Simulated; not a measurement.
# Magnetic state of Fe in P-1, not its usual structure from several starts

Aim: find out whether Fe in P-1, not its usual structure carries moments, and which collinear order costs least.

Method: PBEsol; plane-wave spin-polarised DFT, collinear, default PAW files, self-consistent single point.

This is not the structure that Fe takes at ambient pressure and room temperature (bcc); it is a model or a phase of other conditions.

## (1) The starting structure

Symmetry: P-1, No. 2, triclinic system. The conventional cell has a = 2.415 Å, b = 2.647 Å, c = 4.273 Å, α = 89.96°, β = 89.90°, γ = 63.01°. Nearest to Fe lie 12 Fe at 2.42 to 2.69 Å.

## (2) Order 1, typed as ferro ++

The first start has every moment pointing the same way.

Contents of input.yaml:

```yaml
crystal:
  lattice:
    - [2.4153734936, 0.0, 0.0]
    - [1.2012560615, 2.3586740141, 0.0]
    - [0.0072576999, -0.0001609533, 4.2730867543]
  atoms:
    - { symbol: Fe, position: [0.86300463, 0.77051534, 0.7500009], spin: 2.8 }
    - { symbol: Fe, position: [0.13699537, 0.22948466, 0.24999909], spin: 2.8 }
magnetization:
  spin_polarized: true
kpoints:
  mp_grid: { grid: [18, 16, 10] }
hamiltonian:
  xc: pbesol
scf:
  occupations: { method: fermi_dirac, width: 0.15 }
  lower_state_search: "off"
checkpoint:
  write: ground.run
  compress: false
  write_wavefunctions: false
  write_every: 100000
```

Command:

```console
$ dft run input.yaml --threads 2 --pin off --max-ram 5120MiB --backend cpu --events-out ev --progress --plain --runs-dir out
```

Numbers of over 12 decimals in the logs are rounded to 6 here.

What it wrote:

```text
Engine: dft, aarch64-unknown-linux-gnu
Pseudopotentials: kind: paw
Pseudopotential: Fe, paw, valence charge 16, recommended cutoff 420 eV (normal), Fe.paw
Functional definition: PBEsol
  exchange = pbesol_x
  correlation = pbesol_c
Crystal: 2 atoms, lattice volume = 24.344 Å³
Basis set: ecut = 420 eV, 467 PW (Γ)
Bands: 23, of which v1, the nominal top of the filled ones, is band 16 counted from 1 (15 counted from 0)
Symmetry: 2 space group operations
Space group: P-1 (ITA 2), of the structure as read, at distance tolerance 2.9e-5 Å
Magnetic group: BNS 2.4 (UNI 4), of the structure as read, at distance tolerance 2.9e-5 Å
k-points: 1444 of 2880
Non-local potential: Fe, projectors of the file, l = 0: 3, l = 1: 2, l = 2: 3, l = 3: 1
PAW form: soft (Blöchl's): semilocal exchange-correlation on the pseudo side does not see the compensation charge
PAW frozen core: Fe, regenerated for the run's functional, and the local potential with it (the file was generated under x = pbe(κ = 0.804, μ = 0.219515), c = pbe(β = 0.066725))
PAW one-centre angular grid: Fe, 590 points (default); XC on 64 Gauss nodes
Initial density: superposition of atomic densities (chi_scale 0.1, normalization cell)
Starting moments: Σ|m| = 5.6 μB on 2 of 2 sites
Initial wavefunctions: pseudopotential atomic-orbital guess
Functional: x = pbesol(κ = 0.804, μ = 0.123457), c = pbesol(β = 0.046)
iter 1 solved again at ethr=1.97e-3 eV; its pass at ethr=3.10e-3 eV (dr2=6.31e-1 eV) is discarded
SCF iter   1: F=—  HF=-8897.114116 eV  |F-HF|=—  |Δ(HF+E_count)|=         —  Δρ=4.48e-2 (↑4.48e-2 ↓3.60e-2)  dr2=6.31e-1  dr2_m=1.21e-1  M=4.947 μB ∫|m|=4.972 μB  β_m=0.30  ethr=1.97e-3  ⟨swp⟩=1.0  Hψ=328427  notcnv=0
preconditioner: auto → none  [metal: Δε(μ)=0.001 eV  Ē_g=8.375 eV  σ=0.150 eV  W_gap=0.00  n_scr=4 (ndim 8)  ℏωp=30.1 eV  f_vac=0.000  D(μ)=2.63/eV (n_scr^D=36)  sad-step TF]
SCF iter   2: F=—  HF=-8897.173420 eV  |F-HF|=—  |Δ(HF+E_count)|=   5.93e-2  Δρ=2.36e-2 (↑1.86e-2 ↓2.36e-2)  dr2=1.24e-1  dr2_m=5.14e-2  M=4.969 μB ∫|m|=5.016 μB  β_m=0.30  ethr=1.97e-3  ⟨swp⟩=2.2  Hψ=90046  notcnv=0
SCF iter   3: F=—  HF=-8897.211467 eV  |F-HF|=—  |Δ(HF+E_count)|=   3.80e-2  Δρ=1.47e-2 (↑8.93e-3 ↓1.47e-2)  dr2=1.05e-2  dr2_m=2.84e-2  M=4.971 μB ∫|m|=5.039 μB  β_m=0.30  ethr=3.88e-4  ⟨swp⟩=1.8  Hψ=81489  notcnv=0
SCF iter   4: F=—  HF=-8897.246400 eV  |F-HF|=—  |Δ(HF+E_count)|=   3.49e-2  Δρ=9.30e-3 (↑9.30e-3 ↓8.74e-3)  dr2=7.78e-4  dr2_m=1.77e-2  M=4.959 μB ∫|m|=5.045 μB  β_m=1.00  ethr=3.28e-5  ⟨swp⟩=2.3  Hψ=126209  notcnv=0
SCF iter   5: F=—  HF=-8897.289143 eV  |F-HF|=—  |Δ(HF+E_count)|=   4.27e-2  Δρ=3.51e-3 (↑3.51e-3 ↓2.19e-3)  dr2=5.46e-4  dr2_m=1.60e-3  M=4.926 μB ∫|m|=5.067 μB  β_m=1.00  ethr=2.43e-6  ⟨swp⟩=2.1  Hψ=122412  notcnv=0
SCF iter   6: F=—  HF=-8897.296687 eV  |F-HF|=—  |Δ(HF+E_count)|=   7.54e-3  Δρ=1.55e-3 (↑1.55e-3 ↓5.46e-4)  dr2=3.08e-4  dr2_m=1.98e-4  M=4.923 μB ∫|m|=5.078 μB  β_m=1.00  ethr=1.71e-6  ⟨swp⟩=2.1  Hψ=117145  notcnv=0
SCF iter   7: F=—  HF=-8897.301400 eV  |F-HF|=—  |Δ(HF+E_count)|=   4.71e-3  Δρ=7.30e-4 (↑7.30e-4 ↓5.54e-4)  dr2=6.99e-5  dr2_m=3.86e-5  M=4.923 μB ∫|m|=5.083 μB  β_m=1.00  ethr=9.64e-7  ⟨swp⟩=2.1  Hψ=93431  notcnv=0
SCF iter   8: F=—  HF=-8897.304454 eV  |F-HF|=—  |Δ(HF+E_count)|=   3.05e-3  Δρ=3.70e-4 (↑1.62e-4 ↓3.70e-4)  dr2=1.15e-5  dr2_m=1.24e-5  M=4.925 μB ∫|m|=5.087 μB  β_m=0.30  ethr=2.18e-7  ⟨swp⟩=2.0  Hψ=113431  notcnv=0
Mixer restart at iter 8: flushing history
spin-set hold released at iteration 8 (site moments contracting): the magnetisation degrees of freedom join the quasi-Newton model from the next iteration; the mixer history was flushed
SCF iter   9: F=—  HF=-8897.306271 eV  |F-HF|=—  |Δ(HF+E_count)|=   1.82e-3  Δρ=3.97e-4 (↑3.85e-4 ↓3.97e-4)  dr2=3.09e-6  dr2_m=3.09e-5  M=4.928 μB ∫|m|=5.090 μB  β_m=0.65  ethr=3.59e-8  ⟨swp⟩=2.0  Hψ=114011  notcnv=0
SCF iter  10: F=—  HF=-8897.308267 eV  |F-HF|=—  |Δ(HF+E_count)|=   2.00e-3  Δρ=7.85e-4 (↑6.15e-4 ↓7.85e-4)  dr2=2.88e-4  dr2_m=8.51e-6  M=4.933 μB ∫|m|=5.097 μB  β_m=0.54  ethr=9.65e-9  ⟨swp⟩=3.1  Hψ=150781  notcnv=0
SCF iter  11: F=—  HF=-8897.308208 eV  |F-HF|=—  |Δ(HF+E_count)|=   5.95e-5  Δρ=5.50e-4 (↑5.50e-4 ↓2.34e-4)  dr2=2.54e-5  dr2_m=3.00e-5  M=4.936 μB ∫|m|=5.100 μB  β_m=0.68  ethr=9.65e-9  ⟨swp⟩=3.0  Hψ=138334  notcnv=0
SCF iter  12: F=—  HF=-8897.308211 eV  |F-HF|=—  |Δ(HF+E_count)|=   3.31e-6  Δρ=2.15e-4 (↑2.15e-4 ↓8.38e-5)  dr2=3.67e-6  dr2_m=4.51e-6  M=4.937 μB ∫|m|=5.102 μB  β_m=0.84  ethr=9.65e-9  ⟨swp⟩=2.1  Hψ=111849  notcnv=0
SCF iter  13: F=—  HF=-8897.308211 eV  |F-HF|=—  |Δ(HF+E_count)|=   1.69e-7  Δρ=5.16e-5 (↑5.16e-5 ↓1.71e-5)  dr2=3.33e-7  dr2_m=2.01e-7  M=4.938 μB ∫|m|=5.103 μB  β_m=0.92  ethr=9.65e-9  ⟨swp⟩=1.6  Hψ=78452  notcnv=0
SCF iter  14: F=-8897.308211 eV  HF=-8897.308211 eV  |F-HF|=2.72e-8  |Δ(HF+E_count)|=   2.06e-8  Δρ=1.92e-5 (↑1.92e-5 ↓1.11e-5)  dr2=3.66e-8  dr2_m=3.34e-8  M=4.938 μB ∫|m|=5.103 μB  ethr=3.13e-10  ⟨swp⟩=3.0  Hψ=146653  notcnv=0
SCF 1 converged in 14 iterations: F = -8897.308211 eV  dr2 = 3.66e-8
  greatest PAW one-centre occupation: 1.002 electrons in one spin orbital (limit 2), on the Fe atom at site 1 (counted from 0), in its partial waves of l = 1
SCF converged after 14 iterations
Magnetization: 4.9385 μB (18.4692 up, 13.5308 down)
Absolute magnetization: 5.1032 μB (∫|ρ↑−ρ↓|, with the PAW one-centre terms)
Spin contamination: 0.0734 ħ² per cell (⟨S²⟩ above its minimum at these occupations)
Per-site moments (μB) at R_I (Å): [(2.476560, 0.99634156611), (2.476560, 0.99634156611)]
Free energy (F): -8897.308211 eV
Harris-Foulkes:  -8897.308211 eV  (|F-HF|=2.72e-8)
Internal energy: -8897.128433 eV  (E = F + TS)
E sigma→0 (E₀):  -8897.218322 eV
Entropy (-TS):   -0.179778 eV (-89.889 meV/atom)
Fermi energy:    17.084910 eV
--- Per-component energies (eV) ---
  E_band       = -467.476676
  E_kinetic    = 697.541428
  E_local      = -4310.170892  (includes V_loc(G=0)·N_el)
  E_nonlocal   = 443.415365
  E_hartree    = 1800.063614
  E_xc         = -232.504004
  E_vxc        = -300.552492  (∫ρ·V_xc dr)
  E_paw        = -2671.766425  (= ΣΔE_a)
  E_vpaw       = -597.827617  (= ΣTr[D̂ρ^β])
  E_aug_tail   = 0.001690  (compensation charges beyond the density's cutoff)
  E_ewald      = -4624.067613
  E_core_change = 0.358403  (= ΣΔE_core)
  E_smearing   = -0.179778  (= −TS)
  E_closure    = 0.000000  (closes the sum)
  Σ components = -8897.308211   (vs F -8897.308211, Δ=0.00e0)
```

Run time: 49 s. Hardware: 2 threads of Arm Neoverse V2, shared host; peak memory 1.2 GiB; 94 s of CPU time.

In the SCF lines HF is the Harris–Foulkes energy and dr2 the Hartree energy of the density residual, in eV; the loop may stop once dr2 is under the threshold and the program's other checks hold. Hψ counts applications of the Hamiltonian.

Site moment by atom:

| atom | site moment (μB) |
| --- | --- |
| Fe1 | 2.48 |
| Fe2 | 2.48 |

The run ends ferromagnetic, with moments up to 2.48 μB.

## (3) Run 2 (antiferro +−)

Now an order with opposed moments, at the same cutoff and smearing.

input.yaml, as its differences from that of step 2:

```diff
@@ -7,3 +7,3 @@
     - { symbol: Fe, position: [0.86300463, 0.77051534, 0.7500009], spin: 2.8 }
-    - { symbol: Fe, position: [0.13699537, 0.22948466, 0.24999909], spin: 2.8 }
+    - { symbol: Fe, position: [0.13699537, 0.22948466, 0.24999909], spin: -2.8 }
 magnetization:
```

What it wrote:

```text
[...]
Crystal: 2 atoms, lattice volume = 24.344 Å³
Basis set: ecut = 420 eV, 467 PW (Γ)
Bands: 23, of which v1, the nominal top of the filled ones, is band 16 counted from 1 (15 counted from 0)
Symmetry: 1 space group operations
[...]
k-points: 1444 of 2880 (time reversal used)
[...]
Starting moments: Σ|m| = 5.6 μB on 2 of 2 sites
Starting magnetic order: antiferromagnet; an inversion exchanges its spin sublattices: spin-degenerate at every k-point
[...]
SCF iter   1: F=—  HF=-8897.162184 eV  |F-HF|=—  |Δ(HF+E_count)|=         —  Δρ=5.97e-2 (↑5.97e-2 ↓5.97e-2)  dr2=1.02e0  dr2_m=3.92e-1  M=0.000 μB ∫|m|=4.572 μB  β_m=0.30  ethr=3.10e-3  ⟨swp⟩=4.4  Hψ=241841  notcnv=0  defer=4
[...]
SCF iter  18: F=-8897.177675 eV  HF=-8897.177675 eV  |F-HF|=9.02e-10  |Δ(HF+E_count)|=   7.55e-9  Δρ=3.53e-6 (↑3.53e-6 ↓3.10e-6)  dr2=5.86e-10  dr2_m=2.07e-9  M=0.000 μB ∫|m|=4.150 μB  ethr=8.03e-11  ⟨swp⟩=1.0  Hψ=193949  notcnv=0
SCF 1 converged in 18 iterations: F = -8897.177675 eV  dr2 = 5.86e-10
[...]
SCF converged after 18 iterations
an eigenvalue changed by more than its tolerance at an iteration that met the thresholds in force, so the SCF went on 1 time: the last check found none over its tolerance
Magnetization: 0.0000 μB (16.0000 up, 16.0000 down)
Absolute magnetization: 4.1500 μB (∫|ρ↑−ρ↓|, with the PAW one-centre terms)
[...]
Per-site moments (μB) at R_I (Å): [(2.001798, 0.99634156611), (-2.001790, 0.99634156611)]
Free energy (F): -8897.177675 eV
[...]
Internal energy: -8896.953235 eV  (E = F + TS)
E sigma→0 (E₀):  -8897.065455 eV
Entropy (-TS):   -0.224440 eV (-112.220 meV/atom)
Fermi energy:    17.106478 eV
[...]
```

Wall time 1.9 min (2 threads); peak memory 1.6 GiB.

Site moment by atom:

| atom | site moment (μB) |
| --- | --- |
| Fe1 | 2.00 |
| Fe2 | -2.00 |

The run ends antiferromagnetic, with moments up to 2.00 μB, 65.3 meV an atom above the first run in free energy.

## (4) Order 3, typed as antiferro q=(1/2,1/2,1/2) +−+−

Wavevectors q are in fractions of the reciprocal vectors of the first cell as typed.

The cell is doubled to 4 atoms to hold this order.

input.yaml, the sections that differ from step 3:

```yaml
crystal:
  lattice:
    - [4.8307469872, 0.0, 0.0]
    - [3.6166295551, 2.3586740141, 0.0]
    - [2.4226311935, -0.0001609533, 4.2730867543]
  atoms:
    - { symbol: Fe, position: [0.671244195, 0.77051534, 0.7500009], spin: 2.8 }
    - { symbol: Fe, position: [0.171244195, 0.77051534, 0.7500009], spin: -2.8 }
    - { symbol: Fe, position: [0.82875581, 0.22948466, 0.24999909], spin: 2.8 }
    - { symbol: Fe, position: [0.32875581, 0.22948466, 0.24999909], spin: -2.8 }
kpoints:
  mp_grid: { grid: [14, 15, 9] }
# magnetization, hamiltonian, scf, checkpoint: as in step 3
```

What it wrote:

```text
band count auto-derived: 47 (N_el = 64.0; filled up to band 32; 46 by the electrons, moments and atoms)
[...]
Crystal: 4 atoms, lattice volume = 48.688 Å³
Basis set: ecut = 420 eV, 951 PW (Γ)
Bands: 47, of which v1, the nominal top of the filled ones, is band 32 counted from 1 (31 counted from 0)
Symmetry: 2 space group operations
[...]
k-points: 946 of 1890
[...]
Absolute magnetization: 8.0115 μB (∫|ρ↑−ρ↓|, with the PAW one-centre terms)
[...]
Per-site moments (μB) at R_I (Å): [(1.922256, 0.996342), (-1.922256, 0.996342), (1.922256, 0.996342), (-1.922256, 0.996342)]
Free energy (F): -17794.209178 eV
[...]
Internal energy: -17793.715441 eV  (E = F + TS)
E sigma→0 (E₀):  -17793.962309 eV
Entropy (-TS):   -0.493738 eV (-123.434 meV/atom)
Fermi energy:    17.166629 eV
[...]
[key lines of the parts left out:]
SCF converged after 17 iterations
Magnetization: 0.0000 μB (32.0000 up, 32.0000 down)
```

It took 87 s on 2 threads; peak memory 2.3 GiB; 2.8 min of CPU time.

Site moment by atom:

| atom | site moment (μB) |
| --- | --- |
| Fe1 | 1.92 |
| Fe2 | -1.92 |
| Fe3 | 1.92 |
| Fe4 | -1.92 |

The run ends antiferromagnetic, with moments up to 1.92 μB, 102 meV an atom above the first run in free energy.

## (5) Start 4: antiferro q=(0,1/2,1/2) +−−+

The density is converged from the given moments; the state reached depends on that start.

This order needs a doubled cell of 4 atoms.

This run holds the same structure in another cell (a 4.831 → 2.415 Å, b 4.318 → 5.294 Å, c 4.912 → 5.028 Å, α 65.6 → 58.2°, β 60.4 → 76.1°, γ 33.1 → 63.0°).

input.yaml, the sections that differ from step 4:

```yaml
crystal:
  lattice:
    - [2.4153734936, 0.0, 0.0]
    - [2.402512123, 4.7173480282, 0.0]
    - [1.2085137614, 2.3585130608, 4.2730867543]
  atoms:
    - { symbol: Fe, position: [0.86300463, 0.01025722, 0.7500009], spin: 2.8 }
    - { symbol: Fe, position: [0.86300463, 0.51025722, 0.7500009], spin: -2.8 }
    - { symbol: Fe, position: [0.13699537, 0.989742785, 0.24999909], spin: -2.8 }
    - { symbol: Fe, position: [0.13699537, 0.489742785, 0.24999909], spin: 2.8 }
kpoints:
  mp_grid: { grid: [17, 9, 9] }
# magnetization, hamiltonian, scf, checkpoint: as in step 4
```

What it wrote:

```text
[...]
Crystal: 4 atoms, lattice volume = 48.688 Å³
Basis set: ecut = 420 eV, 927 PW (Γ)
Bands: 47, of which v1, the nominal top of the filled ones, is band 32 counted from 1 (31 counted from 0)
Symmetry: 2 space group operations
[...]
k-points: 689 of 1377
[...]
Starting moments: Σ|m| = 11.2 μB on 4 of 4 sites
[...]
Absolute magnetization: 8.4054 μB (∫|ρ↑−ρ↓|, with the PAW one-centre terms)
[...]
Per-site moments (μB) at R_I (Å): [(2.016887, 0.99634156611), (-2.016887, 0.99634156611), (-2.016887, 0.99634156611), (2.016887, 0.99634156611)]
Free energy (F): -17794.426969 eV
[...]
Internal energy: -17793.995972 eV  (E = F + TS)
E sigma→0 (E₀):  -17794.211470 eV
Entropy (-TS):   -0.430998 eV (-107.749 meV/atom)
Fermi energy:    17.137637 eV
[...]
[key lines of the parts left out:]
SCF converged after 16 iterations
Magnetization: 0.0000 μB (32.0000 up, 32.0000 down)
```

Elapsed: 57 s, on 2 threads; peak memory 1.7 GiB; 1.8 min of CPU time.

The run ends antiferromagnetic, with moments up to 2.02 μB, 47.4 meV an atom above the first run in free energy.

## (6) Run 5 (antiferro q=(0,0,1/2) +−+−)

A self-consistent run from these starting moments shows which magnetic state they lead to.

The cell is doubled to 4 atoms to hold this order.

This run holds the same structure in another cell (b 5.294 → 2.647 Å, c 5.028 → 8.546 Å, α 58.2 → 90.0°, β 76.1 → 89.9°).

input.yaml, the sections that differ from step 5:

```yaml
crystal:
  lattice:
    - [2.4153734936, 0.0, 0.0]
    - [1.2012560615, 2.3586740141, 0.0]
    - [0.0145153998, -0.0003219066, 8.5461735086]
  atoms:
    - { symbol: Fe, position: [0.86300463, 0.77051534, 0.37500045], spin: 2.8 }
    - { symbol: Fe, position: [0.86300463, 0.77051534, 0.87500045], spin: -2.8 }
    - { symbol: Fe, position: [0.13699537, 0.22948466, 0.124999545], spin: 2.8 }
    - { symbol: Fe, position: [0.13699537, 0.22948466, 0.624999545], spin: -2.8 }
kpoints:
  mp_grid: { grid: [18, 16, 5] }
# magnetization, hamiltonian, scf, checkpoint: as in step 5
```

What it wrote:

```text
[...]
Crystal: 4 atoms, lattice volume = 48.688 Å³
Basis set: ecut = 420 eV, 945 PW (Γ)
Bands: 47, of which v1, the nominal top of the filled ones, is band 32 counted from 1 (31 counted from 0)
Symmetry: 2 space group operations
[...]
k-points: 722 of 1440
[...]
Starting moments: Σ|m| = 11.2 μB on 4 of 4 sites
[...]
Absolute magnetization: 9.0339 μB (∫|ρ↑−ρ↓|, with the PAW one-centre terms)
[...]
Per-site moments (μB) at R_I (Å): [(2.180392, 0.99634156611), (-2.180392, 0.99634156611), (2.180392, 0.99634156611), (-2.180392, 0.99634156611)]
Free energy (F): -17794.549536 eV
[...]
Internal energy: -17794.113961 eV  (E = F + TS)
E sigma→0 (E₀):  -17794.331748 eV
Entropy (-TS):   -0.435575 eV (-108.894 meV/atom)
Fermi energy:    17.138119 eV
[...]
[key lines of the parts left out:]
SCF converged after 15 iterations
Magnetization: 0.0000 μB (32.0000 up, 32.0000 down)
```

Run time: 58 s. Hardware: 2 threads; peak memory 1.8 GiB; 1.9 min of CPU time.

The run ends antiferromagnetic, with moments up to 2.18 μB, 16.7 meV an atom above the first run in free energy.

## (7) Ranking

Lowest of the starts tried; no proof of the ground state. Ranking, by row:

```csv
typed order,final state,order kept,energy over the lowest (meV an atom),energy (meV a magnetic atom),largest moment (μB),net moment (μB a cell),atoms
ferro ++,ferromagnetic,yes,0,0,2.477,4.938,2
"antiferro q=(0,0,1/2) +-+-",antiferromagnetic,yes,16.72,16.72,2.18,0,4
"antiferro q=(0,1/2,1/2) +--+",antiferromagnetic,yes,47.36,47.36,2.017,0,4
antiferro +-,antiferromagnetic,yes,65.27,65.27,2.002,0,2
"antiferro q=(1/2,1/2,1/2) +-+-",antiferromagnetic,yes,101.8,101.8,1.922,0,4
```

## (8) Outcome

```json
{
 "lowest state found": "ferromagnetic (typed ferro ++)",
 "largest site moment in that state": "2.48 μB",
 "net moment a cell in that state": "4.94 μB",
 "next state": "antiferromagnetic, 16.7 meV a magnetic atom higher"
}
```

Of the runs that finished, the ferromagnetic state from the start «ferro ++» lies lowest, with moments up to 2.48 μB, 17 meV a magnetic atom below the next, an antiferromagnetic state. These are free energies at a smearing of 0.15 eV; extrapolated to zero width the step to the next state is 26.2 meV a magnetic atom.

What this leaves open: The k meshes of the cells are not all equivalent, which blurs small differences. Only free energies at a smearing of 0.15 eV are compared; with states at the Fermi level the differences shift at zero width. Only 5 distinct end states were reached, which is no proof of the ground state: further patterns and wavevectors are not in the ranking. The cell is a computed entry of a database, at its computed volume; whether it is the phase that this substance takes at low temperature was not checked, so the results belong to this structure alone. The program's own search for lower states was off in the run that this rests on.

[Logs and program files are shortened in this print: banners, set-up blocks, solver, clock and traceback lines can be left out without a mark of their own.]

[Logs are printed without paths, hosts, clocks, repeated set-up lines and the standing remarks that a program may print on its own settings, such as how far it seeks lower states.]

[Hosts, paths, dates, database ids (printed as entryN), source tags and the programs' standing remarks are cut or masked in the printed files.]

[Where a cell is said to come from a database of computed structures, the database is the Materials Project.]
